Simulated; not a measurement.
**Magnetic state of CoO from several starts**

A self-consistent run ends on one state, which hangs on the start. Several orders of CoO are therefore started and their energies compared.

Program: an electronic-structure code. Level of theory: PBE with U = 3.5 eV on Co d; plane-wave spin-polarised DFT, collinear, default PAW files, self-consistent single point. Results are calculated unless marked as measured.

## Step 1: The structure

It takes space group I4/mmm (No. 139, tetragonal). Conventional cell: a = 3.016 Å, b = 3.016 Å, c = 4.214 Å, α = 90.00°, β = 90.00°, γ = 90.00°. Nearest to Co lie 6 O at 2.11 to 2.13 Å. Nearest to O lie 6 Co at 2.11 to 2.13 Å. Farther neighbours and most contacts between anions are not listed.

## Step 2: Start 1: ferro +

The first start has every moment pointing the same way.

File input.yaml:

```yaml
crystal:
  lattice:
    - [-1.508, 1.508, 2.1072475377]
    - [1.508, -1.508, 2.1072475377]
    - [1.508, 1.508, -2.1072475377]
  atoms:
    - { symbol: Co, position: [0.0, 0.0, 0.0], spin: 3.0 }
    - { symbol: O, position: [0.5, 0.5, 0.0] }
magnetization:
  spin_polarized: true
kpoints:
  mp_grid: { grid: [14, 14, 14] }
hamiltonian:
  xc: pbe
  hubbard: { sites: [{ species: Co, l: d, u_eff: 3.5 }] }
scf:
  occupations: { method: fermi_dirac, width: 0.02 }
checkpoint:
  write: ground.run
  compress: false
  write_wavefunctions: false
  write_every: 100000
output:
  write_density: true
  write_potential: true
  elf: true
  volumetric_format: npy
```

Run with:

```
$ dft run input.yaml --threads 2 --pin off --max-ram 5120MiB --backend cpu --events-out ev --progress --plain --runs-dir out
```

Numbers of over 12 decimals in the logs are rounded to 6 here.

Log:

```text
Co: projections on atomic orbitals take those of the free atom [Ne] 3s2 3p6 3d7 4s2, of charge +0.00 (hamiltonian.pseudopotentials.projection_atoms); the dataset's partial waves leave at most 1.4e-6 of an orbital's norm unspanned inside its sphere
O: projections on atomic orbitals take those of the free atom [He] 2s2 2p4, of charge +0.00 (hamiltonian.pseudopotentials.projection_atoms); the dataset's partial waves leave at most 1.9e-8 of an orbital's norm unspanned inside its sphere
Engine: dft, aarch64-unknown-linux-gnu
Pseudopotentials: kind: paw
Pseudopotential: Co, paw, valence charge 17, recommended cutoff 420 eV (normal), Co.paw
Pseudopotential: O, paw, valence charge 6, recommended cutoff 420 eV (normal), O.paw
Functional definition: PBE
  parameter kappa = 0.804
  parameter beta = 0.066725
  exchange = pbe_x(kappa = kappa, mu = beta*pi^2/3)
  correlation = pbe_c(beta = beta)
Crystal: 2 atoms, lattice volume = 19.168 Å³
Basis set: ecut = 420 eV, 339 PW (Γ)
Bands: 17, of which v1, the nominal top of the filled ones, is band 12 counted from 1 (11 counted from 0)
Symmetry: 16 space group operations
Space group: I4/mmm (ITA 139), of the structure as read, at distance tolerance 2.7e-5 Å
Magnetic group: BNS 139.531 (UNI 1191), of the structure as read, at distance tolerance 2.7e-5 Å
k-points: 244 of 2744
Non-local potential: Co, projectors of the file, l = 0: 3, l = 1: 2, l = 2: 3, l = 3: 1
Non-local potential: O, projectors of the file, l = 0: 2, l = 1: 2, l = 2: 1
PAW form: soft (Blöchl's): semilocal exchange-correlation on the pseudo side does not see the compensation charge
PAW one-centre angular grid: Co, 590 points (default); XC on 64 Gauss nodes
PAW one-centre angular grid: O, 110 points (default); XC on 64 Gauss nodes
Initial density: superposition of atomic densities (chi_scale 0.1, normalization cell, long waves kept (reshape's long-wave potential 0.00 eV rms))
Starting moments: Σ|m| = 3 μB on 1 of 2 sites
Initial wavefunctions: pseudopotential atomic-orbital guess
Functional: x = pbe(κ = 0.804, μ = 0.219515), c = pbe(β = 0.066725)
SCF iter   1: F=—  HF=-5691.613092 eV  |F-HF|=—  |Δ(HF+E_count)|=         —  Δρ=3.37e-1 (↑9.69e-2 ↓3.37e-1)  dr2=2.61e1  dr2_m=3.37e0  M=1.663 μB ∫|m|=1.663 μB  β_m=0.30  ethr=3.10e-3  ⟨swp⟩=5.0  Hψ=36896  notcnv=0
preconditioner: auto → none  [metal: Δε(μ)=0.002 eV  Ē_g=14.734 eV  σ=0.020 eV  W_gap=0.03  n_scr=8 (ndim 8)  ℏωp=32.8 eV  f_vac=0.000  D(μ)=4.51/eV (n_scr^D=88)  sad-step TF]
SCF iter   2: F=—  HF=-5690.032557 eV  |F-HF|=—  |Δ(HF+E_count)|=    1.58e0  Δρ=1.06e-1 (↑5.94e-2 ↓1.06e-1)  dr2=1.40e0  dr2_m=5.95e-1  M=3.000 μB ∫|m|=3.001 μB  β_m=1.00  ethr=3.10e-3  ⟨swp⟩=3.0  Hψ=22244  notcnv=0  defer=341
SCF iter   3: F=—  HF=-5689.949898 eV  |F-HF|=—  |Δ(HF+E_count)|=   8.27e-2  Δρ=3.52e-2 (↑3.52e-2 ↓3.26e-2)  dr2=3.14e-1  dr2_m=7.50e-3  M=3.000 μB ∫|m|=3.008 μB  β_m=1.00  ethr=3.10e-3  ⟨swp⟩=2.9  Hψ=19257  notcnv=0  defer=275
SCF iter   4: F=—  HF=-5690.199813 eV  |F-HF|=—  |Δ(HF+E_count)|=   2.50e-1  Δρ=1.99e-2 (↑1.01e-2 ↓1.99e-2)  dr2=3.55e-2  dr2_m=1.31e-2  M=2.986 μB ∫|m|=2.997 μB  β_m=0.30  ethr=1.37e-3  ⟨swp⟩=2.2  Hψ=15859  notcnv=0  defer=286
Mixer restart at iter 4: flushing history
spin-set hold released at iteration 4 (site moments contracting): the magnetisation degrees of freedom join the quasi-Newton model from the next iteration; the mixer history was flushed
SCF iter   5: F=—  HF=-5690.377576 eV  |F-HF|=—  |Δ(HF+E_count)|=   1.78e-1  Δρ=3.11e-2 (↑8.85e-3 ↓3.11e-2)  dr2=6.09e-2  dr2_m=3.66e-2  M=3.000 μB ∫|m|=3.013 μB  β_m=0.65  ethr=1.54e-4  ⟨swp⟩=2.3  Hψ=14223  notcnv=0  defer=304
SCF iter   6: F=—  HF=-5690.638289 eV  |F-HF|=—  |Δ(HF+E_count)|=   2.61e-1  Δρ=1.48e-2 (↑6.00e-3 ↓1.48e-2)  dr2=2.13e-2  dr2_m=8.83e-3  M=2.999 μB ∫|m|=3.012 μB  β_m=0.82  ethr=1.54e-4  ⟨swp⟩=2.8  Hψ=16896  notcnv=0  defer=307
SCF iter   7: F=—  HF=-5690.720484 eV  |F-HF|=—  |Δ(HF+E_count)|=   8.22e-2  Δρ=2.43e-2 (↑1.29e-2 ↓2.43e-2)  dr2=1.73e-1  dr2_m=7.77e-3  M=3.000 μB ∫|m|=3.019 μB  β_m=0.59  ethr=9.27e-5  ⟨swp⟩=3.0  Hψ=21275  notcnv=0  defer=307  recentre
SCF iter   8: F=—  HF=-5690.692379 eV  |F-HF|=—  |Δ(HF+E_count)|=   2.81e-2  Δρ=2.69e-3 (↑8.34e-4 ↓2.69e-3)  dr2=6.59e-4  dr2_m=4.49e-4  M=3.000 μB ∫|m|=3.015 μB  β_m=0.79  ethr=9.27e-5  ⟨swp⟩=3.0  Hψ=18826  notcnv=0  defer=307
SCF iter   9: F=—  HF=-5690.692496 eV  |F-HF|=—  |Δ(HF+E_count)|=   1.17e-4  Δρ=7.35e-4 (↑7.35e-4 ↓5.19e-4)  dr2=1.78e-4  dr2_m=1.20e-5  M=3.000 μB ∫|m|=3.015 μB  β_m=0.67  ethr=2.86e-6  ⟨swp⟩=2.6  Hψ=16110  notcnv=0  defer=307
[...]
SCF 1 converged in 13 iterations: F = -5690.692439 eV  dr2 = 4.53e-9
  greatest PAW one-centre occupation: 1.004 electrons in one spin orbital (limit 2), on the Co atom at site 0 (counted from 0), in its partial waves of l = 1
Symmetry: 4 space group operations
k-points: 744 of 2744
Initial density: read from a saved state, or passed on in memory by an earlier SCF of this step, an earlier step, the calling program or the single point that the run made first
Starting moments: Σ|m| = 3 μB on 1 of 2 sites; this step starts from the density that it was given
[...]
preconditioner: auto → none  [insulator: Δε(μ)=1.002 eV  Ē_g=14.867 eV  σ=0.020 eV  W_gap=1.00  n_scr=8 (ndim 8)  ℏωp=32.8 eV  f_vac=0.000  D(μ)=0.00/eV (n_scr^D=0)  ε∞_Penn≈5.9]
[...]
SCF 2 converged in 6 iterations: F = -5691.353298 eV  dr2 = 2.87e-9
[...]
preconditioner: auto → none  [insulator: Δε(μ)=1.290 eV  Ē_g=14.918 eV  σ=0.020 eV  W_gap=1.00  n_scr=8 (ndim 8)  ℏωp=32.8 eV  f_vac=0.000  D(μ)=0.00/eV (n_scr^D=0)  ε∞_Penn≈5.8]
SCF iter   2: F=-5691.353298 eV  HF=-5691.353298 eV  |F-HF|=8.10e-10  |Δ(HF+E_count)|=   1.68e-9  Δρ=4.14e-6 (↑2.37e-6 ↓4.14e-6)  dr2=8.03e-10  dr2_m=1.45e-9  M=3.000 μB ∫|m|=3.007 μB  ethr=1.28e-11  ⟨swp⟩=4.0  Hψ=73112  notcnv=0
SCF 3 converged in 2 iterations: F = -5691.353298 eV  dr2 = 8.03e-10
Initial wavefunctions: those read from a saved state, or passed on in memory by an earlier step or the calling program
iter 1 solved again at ethr=3.49e-12 eV; its pass at ethr=4.35e-6 eV (dr2=8.02e-10 eV) is discarded
SCF iter   1: F=—  HF=-5691.353298 eV  |F-HF|=—  |Δ(HF+E_count)|=         —  Δρ=4.14e-6 (↑2.38e-6 ↓4.14e-6)  dr2=8.02e-10  dr2_m=1.45e-9  M=3.000 μB ∫|m|=3.007 μB  ethr=3.49e-12  ⟨swp⟩=1.0  Hψ=152508  notcnv=0
SCF iter   2: F=—  HF=-5691.353298 eV  |F-HF|=—  |Δ(HF+E_count)|=   4.02e-7  Δρ=4.36e-5 (↑1.85e-5 ↓4.36e-5)  dr2=4.11e-7  dr2_m=5.11e-8  M=3.000 μB ∫|m|=3.007 μB  ethr=4.35e-6  ⟨swp⟩=1.0  Hψ=111263  notcnv=0
SCF iter   3: F=-5691.353298 eV  HF=-5691.353298 eV  |F-HF|=2.66e-8  |Δ(HF+E_count)|=   4.11e-7  Δρ=8.70e-6 (↑5.47e-6 ↓8.70e-6)  dr2=2.85e-8  dr2_m=6.43e-10  M=3.000 μB ∫|m|=3.007 μB  ethr=4.35e-10  ⟨swp⟩=1.0  Hψ=56552  notcnv=0
an SCF along what the orbitals of the run's state read of its open shells (or to have them read: on a GPU, or by another smearing), with 12 of the crystal's symmetry operations given up (744 k-points in place of 244), reached no lower state that the run goes on to. This is no proof of a minimum
Symmetry: 2 space group operations
k-points: 1376 of 2744
iter 1 solved again at ethr=3.49e-12 eV; its pass at ethr=4.35e-6 eV (dr2=8.04e-10 eV) is discarded
SCF iter   1: F=—  HF=-5691.353298 eV  |F-HF|=—  |Δ(HF+E_count)|=         —  Δρ=4.14e-6 (↑2.38e-6 ↓4.14e-6)  dr2=8.03e-10  dr2_m=1.45e-9  M=3.000 μB ∫|m|=3.007 μB  ethr=3.49e-12  ⟨swp⟩=1.0  Hψ=282185  notcnv=0
SCF iter   2: F=—  HF=-5691.353298 eV  |F-HF|=—  |Δ(HF+E_count)|=   6.49e-7  Δρ=4.67e-5 (↑3.26e-5 ↓4.67e-5)  dr2=4.75e-7  dr2_m=4.73e-8  M=3.000 μB ∫|m|=3.007 μB  ethr=4.35e-6  ⟨swp⟩=1.0  Hψ=205910  notcnv=0
SCF iter   3: F=—  HF=-5691.353298 eV  |F-HF|=—  |Δ(HF+E_count)|=   6.50e-7  Δρ=1.13e-5 (↑9.72e-6 ↓1.13e-5)  dr2=5.11e-8  dr2_m=8.89e-10  M=3.000 μB ∫|m|=3.007 μB  ethr=4.35e-10  ⟨swp⟩=1.2  Hψ=111333  notcnv=0
SCF iter   4: F=-5691.353298 eV  HF=-5691.353298 eV  |F-HF|=4.03e-10  |Δ(HF+E_count)|=   1.97e-9  Δρ=1.34e-6 (↑9.64e-7 ↓1.34e-6)  dr2=5.65e-10  dr2_m=2.69e-11  M=3.000 μB ∫|m|=3.007 μB  ethr=2.83e-10  ⟨swp⟩=1.0  Hψ=104576  notcnv=0
an SCF along what the orbitals of the run's state read of its open shells (or to have them read: on a GPU, or by another smearing), with 14 of the crystal's symmetry operations given up (1376 k-points in place of 244), reached no lower state that the run goes on to. This is no proof of a minimum
SCF converged after 2 iterations
Stability not told: the SCF's own minimisation came to no verdict on its close; the lowest value that the minimisation read is 4.9e-2 (residual 1.5e-4): no lower mode is shown, and none is ruled out
Magnetization: 3.0000 μB (13.0000 up, 10.0000 down)
Absolute magnetization: 3.0056 μB (∫|ρ↑−ρ↓|, with the PAW one-centre terms)
Spin contamination: 0.0032 ħ² per cell (⟨S²⟩ above its minimum at these occupations)
Per-site moments (μB) at R_I (Å): [(2.593464, 0.869240), (0.228279, 0.869240)]
Free energy (F): -5691.353298 eV
Harris-Foulkes:  -5691.353298 eV  (|F-HF|=8.10e-10)
Internal energy: -5691.353298 eV  (E = F + TS)
E sigma→0 (E₀):  -5691.353298 eV
Fermi energy:    14.336843 eV
--- Per-component energies (eV) ---
  E_band       = -314.281365
  E_kinetic    = 617.723737
  E_local      = -3420.315360  (includes V_loc(G=0)·N_el)
  E_nonlocal   = 514.859444
  E_hartree    = 1404.027368
  E_xc         = -228.957776
  E_vxc        = -294.221530  (∫ρ·V_xc dr)
  E_hubbard    = 0.540168  (on-site DFT+U / exact-exchange correction)
  E_vhub       = -11.659851  (the Hubbard potential's part of the band-sum identity)
  E_paw        = -1677.241949  (= ΣΔE_a)
  E_vpaw       = -528.724882  (= ΣTr[D̂ρ^β])
  E_aug_tail   = 0.002498  (compensation charges beyond the density's cutoff)
  E_ewald      = -2901.991429
  E_smearing   = -0.000000  (= −TS)
  E_closure    = -0.000000  (closes the sum)
  Σ components = -5691.353298   (vs F -5691.353298, Δ=0.00e0)
--- Band table (eV; the first three rows and the last of 1488) ---
  k-point 0 ↑: bands = [... 8 lower, 9.3902, 9.4185, 11.1992, 11.2608, 11.2877, 15.0666, 30.7241, 31.8125, ... 1 higher]
  k-point 1 ↑: bands = [... 8 lower, 9.3401, 9.3686, 11.2265, 11.2900, 11.3321, 15.6086, 29.5683, 31.3562, ... 1 higher]
  k-point 2 ↑: bands = [... 8 lower, 9.2263, 9.2717, 11.2606, 11.3164, 11.4419, 16.8690, 28.2704, 30.2780, ... 1 higher]
  k-point 743 ↓: bands = [... 8 lower, 10.3490, 12.0601, 15.6472, 16.0206, 16.3413, 20.8255, 24.6132, 26.3101, ... 1 higher]
Occupation matrices written to <dir>
```

Wall time 3.8 min (2 threads of Arm Neoverse V1, shared host); peak memory 2.7 GiB; 7.4 min of CPU time.

Site moment by atom:

```csv
atom,site moment (μB)
Co1,2.59
O2,0.23
```

The run ends ferromagnetic, with moments up to 2.59 μB.

Spin density in the ac plane of the conventional cell at fractional y = 0.000, with atoms of Co and O within 0.2 Å of it.

Values in e/Å³, 19 rows by 14 columns, each cell a mean:
```
 7  4  1  0  0  0  0  0  0  0  0  1  2  5
 3  2  0  0  0  0  0  0  0  0  0  1  1  2
 1  1  0  0  0  0  0  0  0  0  0  0  0  1
 0  0  0  0  0  0  0  0  0  0  0  0  0  0
 0  0  0  0  0  0  0  0  0  0  0  0  0  0
 0  0  0  0  0  0  0  0  0  0  0  0  0  0
 0  0  0  0  0  0  0  0  0  0  0  0  0  0
 0  0  0  0  0  0  0  0  0  0  0  0  0  0
 0  0  0  0  0  0  0  0  0  0  0  0  0  0
 0  0  0  0  0  0  0  0  0  0  0  0  0  0
 0  0  0  0  0  0  0  0  0  0  0  0  0  0
 0  0  0  0  0  0  0  0  0  0  0  0  0  0
 0  0  0  0  0  0  0  0  0  0  0  0  0  0
 0  0  0  0  0  0  0  0  0  0  0  0  0  0
 0  0  0  0  0  0  0  0  0  0  0  0  0  0
 1  0  0  0  0  0  0  0  0  0  0  0  0  1
 2  2  1  0  0  0  0  0  0  0  0  0  0  2
 6  4  2  1  0  0  0  0  0  0  0  0  1  4
10  6  2  0  0  0  0  0  0  0  0  0  2  7
```
Columns run along a (3.0 Å), rows up along c (4.2 Å), edges of the conventional cell, whose origin can differ from the input's. Atoms in or near the plane, at fractional coordinates: Co at (0.00, 0.00), O at (0.00, 0.50).

Valence density in the ac plane of the conventional cell at fractional y = 0.000, with atoms of Co and O within 0.2 Å of it. It is the smooth field of the valence electrons, not physical close to the nuclei.

Ten steps, logarithmic in the rise over the least value, from '0' (0 e/Å³) to '9' (51 e/Å³), each cell a mean:
```
98631000001368
76421000001246
43210000000123
11100000000011
11000000000001
21100000000011
33210000000123
54321000001234
55421000001345
55421000001345
54321000001245
33210000000123
22100000000112
11000000000001
11000000000011
32100000000122
65310000001245
87531000001468
98631000002479
```
Columns run along a (3.0 Å), rows up along c (4.2 Å), edges of the conventional cell, whose origin can differ from the input's. Atoms in or near the plane, at fractional coordinates: Co at (0.00, 0.00), O at (0.00, 0.50).

ELF in the ac plane of the conventional cell at fractional y = 0.000, with atoms of Co and O within 0.2 Å of it. It is the smooth field of the valence electrons, not physical close to the nuclei.

Ten even steps from '_' (0.05) to '@' (0.97), each cell a mean:
```
@@%%**--::__________..--**%%
##**==--..____________..==**
--::::....______________..::
____________________________
........______________......
**++==--..__________::==++++
%%####**--..______..==**####
####%%##==::______::++######
--++####++::____..--**####++
--++####++::____..--**%%##++
**######++::______::**####**
%%####**--..______..==**##%%
##**++==::________..::==****
::::::..____________....::::
____________________________
::....________________......
**++::..____________..::==++
@@%%++::__________..::==**%%
@@@@**--..__________::==##@@
```
Columns run along a (3.0 Å), rows up along c (4.2 Å), edges of the conventional cell, whose origin can differ from the input's. Atoms in or near the plane, at fractional coordinates: Co at (0.00, 0.00), O at (0.00, 0.50).

## Step 3: Run 2 (antiferro q=(1/2,1/2,1/2) +−)

Wavevectors q are in fractions of the reciprocal vectors of the first cell as typed.

Opposed moments come next; the k mesh has the same density, so that energies compare.

The shells start from the occupation matrices of the lowest run so far, in the hope that the orders share one orbital state.

This order needs a doubled cell of 4 atoms.

File input.yaml:

```yaml
crystal:
  lattice:
    - [-3.016, 3.016, 4.2144950754]
    - [0.0, 0.0, 4.2144950754]
    - [0.0, 3.016, 0.0]
  atoms:
    - { symbol: Co, position: [0.0, 0.0, 0.0], spin: 3.0 }
    - { symbol: Co, position: [0.5, 0.0, 0.0], spin: -3.0 }
    - { symbol: O, position: [0.0, 0.5, 0.0] }
    - { symbol: O, position: [0.5, 0.5, 0.0] }
magnetization:
  spin_polarized: true
kpoints:
  mp_grid: { grid: [7, 14, 14] }
hamiltonian:
  xc: pbe
  hubbard:
    occupation_matrices:
      a0_more:
        matrix:
          - [0.9962, 0.0, 0.0, 0.0, 0.0]
          - [0.0, 0.998, 0.0, 0.0, 0.0]
          - [0.0, 0.0, 0.998, 0.0, 0.0001]
          - [0.0, 0.0, 0.0, 0.998, 0.0]
          - [0.0, 0.0, 0.0001, 0.0, 0.9965]
      a0_less:
        matrix:
          - [0.1673, -0.0931, 0.0, -0.1388, 0.0]
          - [-0.0931, 0.3334, 0.0, 0.4185, 0.0]
          - [0.0, 0.0, 0.9546, 0.0, -0.1684]
          - [-0.1388, 0.4185, 0.0, 0.674, 0.0]
          - [0.0, 0.0, -0.1684, 0.0, 0.1621]
    sites:
      - { site: 0, l: d, u_eff: 3.5, starting_ns: [{ spin: up, occupation_matrix: a0_more }, { spin: down, occupation_matrix: a0_less }] }
      - { site: 1, l: d, u_eff: 3.5, starting_ns: [{ spin: up, occupation_matrix: a0_less }, { spin: down, occupation_matrix: a0_more }] }
scf:
  occupations: { method: fermi_dirac, width: 0.02 }
  lower_state_search: "off"
checkpoint:
  write: ground.run
  compress: false
  write_wavefunctions: false
  write_every: 100000
```

Log:

```text
Warning: crystal.symmetry: narrowed to the stabiliser of the occupation matrices — unitary ops 16 → 4, anti-unitary 16 → 4; lowered by the specified shells (site 0, l: d), (site 1, l: d); largest admitted image defect 8.9e-16, smallest excluded 6.2e-1 — at a splitting's scale: the group the occupation matrices' own texture admits
[...]
Crystal: 4 atoms, lattice volume = 38.336 Å³
Basis set: ecut = 420 eV, 727 PW (Γ)
Bands: 32, of which v1, the nominal top of the filled ones, is band 23 counted from 1 (22 counted from 0)
Symmetry: 4 space group operations
k-points: 400 of 1372
[...]
Starting moments: Σ|m| = 6 μB on 2 of 4 sites
[...]
the translation (0.5, 0, 0) carries every atom to within crystal.symmetry.tolerance of an atom of its element with the starting moment reversed, but both spin channels are solved: the dense FFT box has an odd point count along it
SCF iter   1: F=—  HF=-11384.007294 eV  |F-HF|=—  |Δ(HF+E_count)|=         —  Δρ=1.62e-1 (↑1.62e-1 ↓1.62e-1)  dr2=2.37e1  dr2_m=1.92e0  M=0.000 μB ∫|m|=4.288 μB  β_m=0.30  ethr=3.10e-3  ⟨swp⟩=5.0  Hψ=93821  notcnv=0
[...]
spin=Collinear: Kerker preconditioning applied to the charge; magnetization (m = ρ↑ − ρ↓) channel mixes plain (no charge-response kernel on spin).
SCF iter   2: F=—  HF=-11381.882761 eV  |F-HF|=—  |Δ(HF+E_count)|=    2.12e0  Δρ=6.45e-2 (↑6.45e-2 ↓6.45e-2)  dr2=9.76e-1  dr2_m=7.48e-1  M=0.000 μB ∫|m|=5.659 μB  β_m=1.00  ethr=3.10e-3  ⟨swp⟩=3.0  Hψ=60098  notcnv=0  defer=1994
[...]
SCF iter  14: F=-11382.674385 eV  HF=-11382.674385 eV  |F-HF|=7.92e-9  |Δ(HF+E_count)|=   2.95e-8  Δρ=3.37e-6 (↑3.37e-6 ↓3.29e-6)  dr2=3.26e-9  dr2_m=1.55e-9  M=0.000 μB ∫|m|=5.708 μB  ethr=4.00e-11  ⟨swp⟩=1.0  Hψ=61765  notcnv=0
SCF 1 converged in 14 iterations: F = -11382.674385 eV  dr2 = 3.26e-9
[...]
SCF converged after 14 iterations
an eigenvalue changed by more than its tolerance at an iteration that met the thresholds in force, so the SCF went on 1 time: the last check found none over its tolerance
Magnetization: 0.0000 μB (23.0000 up, 23.0000 down)
Absolute magnetization: 5.7096 μB (∫|ρ↑−ρ↓|, with the PAW one-centre terms)
[...]
Per-site moments (μB) at R_I (Å): [(2.584358, 0.869240), (-2.584361, 0.869240), (-0.074357, 0.869240), (0.074362, 0.869240)]
Free energy (F): -11382.674385 eV
[...]
Internal energy: -11382.674385 eV  (E = F + TS)
E sigma→0 (E₀):  -11382.674385 eV
Fermi energy:    14.555831 eV
[...]
--- Specified on-site occupations, and those of the state reported ---
  electrons in the specified blocks: 14.5562 specified, 14.5517 found
  site 0 (l=d) ↓: largest change of an orbital's occupation 0.0059; electrons 2.2914 specified, 2.2919 found; spectral distance 0.0075
  site 1 (l=d) ↑: largest change of an orbital's occupation 0.0059; electrons 2.2914 specified, 2.2919 found; spectral distance 0.0075
[...]
Occupation matrices written to <dir>
```

Run time: 51 s. Hardware: 2 threads; peak memory 1 GiB.

Site moment by atom:

```csv
atom,site moment (μB)
Co1,2.58
Co2,-2.58
O3,-0.07
O4,0.07
```

The run ends antiferromagnetic, with moments up to 2.58 μB, 8.05 meV an atom above the first run in free energy.

[end of part 1 of 2]

[Logs and program files are shortened in this print: banners, set-up blocks, solver, clock and traceback lines can be left out without a mark of their own.]

[Logs are printed without paths, hosts, clocks, repeated set-up lines and the standing remarks that a program may print on its own settings, such as how far it seeks lower states.]

[Hosts, paths, dates, database ids (printed as entryN), source tags and the programs' standing remarks are cut or masked in the printed files.]

[Where a cell is said to come from a database of computed structures, the database is the Materials Project.]
